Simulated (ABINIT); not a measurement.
# Quasiparticle gap of KBr (Pm-3m) in ABINIT

How does a plane-wave GW calculation on KBr (Pm-3m) run from the first input to the gap?

Main program and level: ABINIT 10.8.3; LDA and many-body steps on it, plane waves.

### Step 1. The structure

Symmetry: Pm-3m, No. 221, cubic system. Conventional cell: a = 4.043 Å, b = 4.043 Å, c = 4.043 Å, α = 90.00°, β = 90.00°, γ = 90.00°. K has 8 Br at 3.50 Å nearest. Nearest to Br lie 8 K at 3.50 Å. Farther neighbours and most contacts between anions are not listed.

The cell and positions are those that the Materials Project relaxed with its own functionals (PBE, PBE+U or r2SCAN), kept fixed. This is not the form that KBr usually takes at ambient conditions.

### Step 2. Ground state

This step: ABINIT 10.8.3; DFT, LDA, plane waves, norm-conserving pseudopotentials.

The ground-state density comes first.

run.abi reads:

```
acell 3*1.0 Angstrom
rprim 
  4.043499000000 0.000000000000 0.000000000000
  0.000000000000 4.043499000000 0.000000000000
  0.000000000000 0.000000000000 4.043499000000
ntypat 2
znucl 19 35
natom 2
typat 1 2
xred 
  0.000000000000 0.000000000000 0.000000000000
  0.500000000000 0.500000000000 0.500000000000
pp_dirpath "pseudos"
pseudos "K.upf, Br.upf"
ecut 32
ngkpt 6 6 6
nshiftk 1
shiftk 0 0 0
kptopt 1
chksymbreak 0
nband 13
occopt 1
tolvrs 1e-10
nstep 60
prtwf 0
optforces 0
optstress 0
indata_prefix "in"
outdata_prefix "out"
tmpdata_prefix "tmp"
```

Launch:

```console
$ OMP_NUM_THREADS=1 mpirun -n 4 abinit run.abi > log
```

Numbers of over 12 decimals in the logs are rounded to 6 here.

The program printed:

```text
.Version 10.8.3 of ABINIT. v10.8.2 released Aug 2026.

 Symmetries : space group Pm -3 m (#221); Bravais cP (primitive cubic)
================================================================================
 Values of the parameters that define the memory need of the present run
     intxc =       0    ionmov =       0      iscf =       7    lmnmax =       6
     lnmax =       6     mgfft =      40  mpssoang =       3    mqgrid =    3001
     natom =       2  nloc_mem =       1    nspden =       1   nspinor =       1
    nsppol =       1      nsym =      48    n1xccc =    2501    ntypat =       2
    occopt =       1   xclevel =       1
-    mband =          13        mffmem =           1         mkmem =           5
       mpw =        3876          nfft =       64000          nkpt =          20
================================================================================
  Rough estimation (10% accuracy) of disk space for files :
================================================================================

--------------------------------------------------------------------------------
------------- Echo of variables that govern the present computation ------------
--------------------------------------------------------------------------------
 -outvars: echo values of preprocessed input variables --------
            acell      1.8897261259E+00  1.8897261259E+00  1.8897261259E+00 Bohr

      chksymbreak           0
             ecut      3.20000000E+01 Hartree
-          fftalg         312

              ixc       -1012
              kpt      0.00000000E+00  0.00000000E+00  0.00000000E+00
                       1.66666667E-01  0.00000000E+00  0.00000000E+00
                       3.33333333E-01  0.00000000E+00  0.00000000E+00
                       5.00000000E-01  0.00000000E+00  0.00000000E+00
                       1.66666667E-01  1.66666667E-01  0.00000000E+00
                       3.33333333E-01  1.66666667E-01  0.00000000E+00
                       5.00000000E-01  1.66666667E-01  0.00000000E+00
                       3.33333333E-01  3.33333333E-01  0.00000000E+00
                       5.00000000E-01  3.33333333E-01  0.00000000E+00
   [... 9 further rows ...]
                       5.00000000E-01  5.00000000E-01  3.33333333E-01
                       5.00000000E-01  5.00000000E-01  5.00000000E-01
         kptrlatt        6    0    0      0    6    0      0    0    6
          kptrlen      4.58466342E+01
P           mkmem           5
            natom           2
            nband          13
            ngfft          40      40      40
             nkpt          20
            nstep          60
             nsym          48
           ntypat           2
              occ      2.000000  2.000000  2.000000  2.000000  2.000000  2.000000
                       2.000000  2.000000  0.000000  0.000000  0.000000  0.000000
                       0.000000
        optforces           0
        optstress           0
            prtwf           0
            rprim      4.0434990000E+00  0.0000000000E+00  0.0000000000E+00
[...]
spgroup         221

           tolvrs      1.00000000E-10

             xred      0.0000000000E+00  0.0000000000E+00  0.0000000000E+00
[...]
znucl       19.00000   35.00000

================================================================================

 chkinp: Checking input parameters for consistency.

================================================================================
== DATASET  1 ==================================================================
-   mpi_nproc: 4, omp_nthreads: 1 (-1 if OMP is not activated)

--- !DatasetInfo
iteration_state: {dtset: 1, }
dimensions: {natom: 2, nkpt: 20, mband: 13, nsppol: 1, nspinor: 1, nspden: 1, mpw: 3876, }
cutoff_energies: {ecut:  32.0, pawecutdg:  -1.0, }
electrons: {nelect:   1.60000000E+01, charge:   0.00000000E+00, occopt:   1.00000000E+00, tsmear:   1.00000000E-02, }

 Real(R)+Recip(G) space primitive vectors, cartesian coordinates (Bohr,Bohr^-1):
 R(1)=  7.6411057  0.0000000  0.0000000  G(1)=  0.1308711  0.0000000  0.0000000
 R(2)=  0.0000000  7.6411057  0.0000000  G(2)=  0.0000000  0.1308711  0.0000000
 R(3)=  0.0000000  0.0000000  7.6411057  G(3)=  0.0000000  0.0000000  0.1308711
 Unit cell volume ucvol=  4.4613739E+02 bohr^3
 Angles (23,13,12)=  9.00000000E+01  9.00000000E+01  9.00000000E+01 degrees

 getcut: wavevector=  0.0000  0.0000  0.0000  ngfft=  40  40  40
         ecut(hartree)=     32.000   => boxcut(ratio)=   2.05572

--- Pseudopotential description ------------------------------------------------
- K Generated using ONCVPSP code by D. R. Hamann
- 19.00000   9.00000  180309                  znucl, zion, pspdat
12 -1012 2 -1 2170                            pspcod,pspxc,lmax,lloc,mmax
     nproj     2     2     2
  pspatm : epsatm=    8.21740868
         --- l  ekb(1:nproj) -->
[...]
pspatm: atomic psp has been read  and splines computed

- Br Generated using ONCVPSP code by D. R. Hamann
- 35.00000   7.00000  180309                  znucl, zion, pspdat
12 -1012 2 -1 1084                            pspcod,pspxc,lmax,lloc,mmax
     nproj     2     2     2
  pspatm : epsatm=   10.24179696
         --- l  ekb(1:nproj) -->
[...]
2    2.423121    0.400160
 pspatm: atomic psp has been read  and splines computed

   2.95347290E+02                                ecore*ucvol(ha*bohr**3)
--------------------------------------------------------------------------------

_setup2: Arith. and geom. avg. npw (full set) are    3858.338    3858.319

================================================================================

--- !BeginCycle
iteration_state: {dtset: 1, }
solver: {iscf: 7, nstep: 60, nline: 4, wfoptalg: 0, }
tolerances: {tolvrs: 1.00E-10, }

     iter   Etot(hartree)      deltaE(h)  residm     vres2
 ETOT  1  -45.807253811317    -4.581E+01 4.106E-02 6.389E+01
 ETOT  2  -45.827218190999    -1.996E-02 2.124E-02 1.533E+00
 ETOT  3  -45.827415010310    -1.968E-04 2.737E-03 5.344E-01
 ETOT  4  -45.827453503118    -3.849E-05 4.470E-04 6.214E-03
 ETOT  5  -45.827453806413    -3.033E-07 3.262E-04 3.973E-05
 ETOT  6  -45.827453809949    -3.537E-09 3.895E-04 3.577E-06
 ETOT  7  -45.827453810436    -4.868E-10 3.137E-04 8.725E-08
 ETOT  8  -45.827453810456    -2.032E-11 5.596E-04 1.060E-09
 ETOT  9  -45.827453810458    -1.592E-12 3.418E-04 6.624E-12

 At SCF step    9       vres2   =  6.62E-12 < tolvrs=  1.00E-10 =>converged.

--- !ResultsGS
iteration_state: {dtset: 1, }
comment   : Summary of ground state results
lattice_vectors:
- [  7.6411057,   0.0000000,   0.0000000, ]
- [  0.0000000,   7.6411057,   0.0000000, ]
- [  0.0000000,   0.0000000,   7.6411057, ]
lattice_lengths: [   7.64111,    7.64111,    7.64111, ]
lattice_angles: [ 90.000,  90.000,  90.000, ] # degrees, (23, 13, 12)
lattice_volume:   4.4613739E+02
convergence: {deltae: -1.592E-12, res2:  6.624E-12, residm:  3.418E-04, diffor:  0.000E+00, }
etotal    :  -4.58274538E+01
entropy   :   0.00000000E+00
fermie    :   3.43260101E-02
cartesian_stress_tensor: null
pressure_GPa: null
xred      :
- [  0.0000E+00,   0.0000E+00,   0.0000E+00,  K]
- [  5.0000E-01,   5.0000E-01,   5.0000E-01, Br]
cartesian_forces: null
force_length_stats: {min: null, max: null, mean: null, }

 Integrated electronic density in atomic spheres:
 ------------------------------------------------
 Atom  Sphere_radius  Integrated_density
    1        2.00000          6.89846221
    2        2.00000          4.21823221
================================================================================

 ----iterations are completed or convergence reached----

 Mean square residual over all n,k,spin=   30.877E-07; max=  34.182E-05
 reduced coordinates (array xred) for    2 atoms
       0.000000000000      0.000000000000      0.000000000000
       0.500000000000      0.500000000000      0.500000000000
 rms dE/dt=  0.0000E+00; max dE/dt=  0.0000E+00; dE/dt below (all hartree)
    1       0.000000000000      0.000000000000      0.000000000000
    2       0.000000000000      0.000000000000      0.000000000000

 cartesian coordinates (angstrom) at end:
    1      0.000000     0.000000     0.000000
    2      2.021749     2.021749     2.021749
 length scales=  1.889726125908  1.889726125908  1.889726125908 bohr
              =  1.000000000000  1.000000000000  1.000000000000 angstroms
 prteigrs : about to open file out_EIG
 Fermi (or HOMO) energy (hartree) =   0.03433   Average Vxc (hartree)=  -0.31065
 Eigenvalues (hartree) for nkpt=  20  k points:
 kpt#   1, nband= 13, wtk=  0.00463, kpt=  0.0000  0.0000  0.0000 (reduced coord)
  -1.00646   -0.43803   -0.40435   -0.40435   -0.40435    0.02448    0.02448    0.02448
   0.16197    0.23988    0.23988    0.38272    0.38272
 prteigrs : prtvol=0 or 1, do not print more k-points.

--- !EnergyTerms
iteration_state     : {dtset: 1, }
comment             : Components of total free energy in Hartree
kinetic             :  1.46295787532598E+01
hartree             :  8.58922404374417E+00
xc                  : -1.14049161705003E+01
Ewald energy        : -3.07476838419159E+01
psp_core            :  6.62009723704096E-01
local_psp           : -3.41443832685343E+01
non_local_psp       :  6.58871694978439E+00
total_energy        : -4.58274538104581E+01
total_energy_eV     : -1.24702854630623E+03
band_energy         : -5.31307535367198E+00

== END DATASET(S) ==============================================================
================================================================================

 -outvars: echo values of variables after computation  --------
           etotal     -4.5827453810E+01
            nband          13
             nkpt          20
          spgroup         221
 [... the other variables as echoed above ...]

 Calculation completed.
```

The job ended after 9.2 s (4 MPI ranks of Arm Neoverse V1, shared host; peak memory 0.29 GiB).

Numbers from this step:

```yaml
total_energy: -1247.0285 eV
gap: 3.473 eV
k_of_the_valence_top: 0.5, 0.5, 0
k_of_the_conduction_bottom: 0, 0, 0
least_direct_gap: 3.741 eV
```

The gap is indirect, with the least direct gap 0.27 eV higher.

(Continued in part 2 of 3.)

[Paths, hosts, dates, memory and timing lines, banners, echoed tables and standing remarks are left out of the program output.]

[Logs are printed without paths, hosts, clocks, repeated set-up lines and the standing remarks that a program may print on its own settings, such as how far it seeks lower states.]

[Runs of the session that timed out or met a known fault of the program may be left out.]

[Hosts, paths, dates, database ids (printed as entryN), source tags and the programs' standing remarks are cut or masked in the printed files.]

[G0W0 gaps are taken among the corrected bands and points alone; a level outside them can change the order at an edge.]

[Where the unnamed code stands beside ABINIT at settings called matched, ABINIT's density can come from a denser mesh and the files from another edition; pairs whose starting gaps differed by over 0.03 eV were left out, so agreement reads better than it is.]
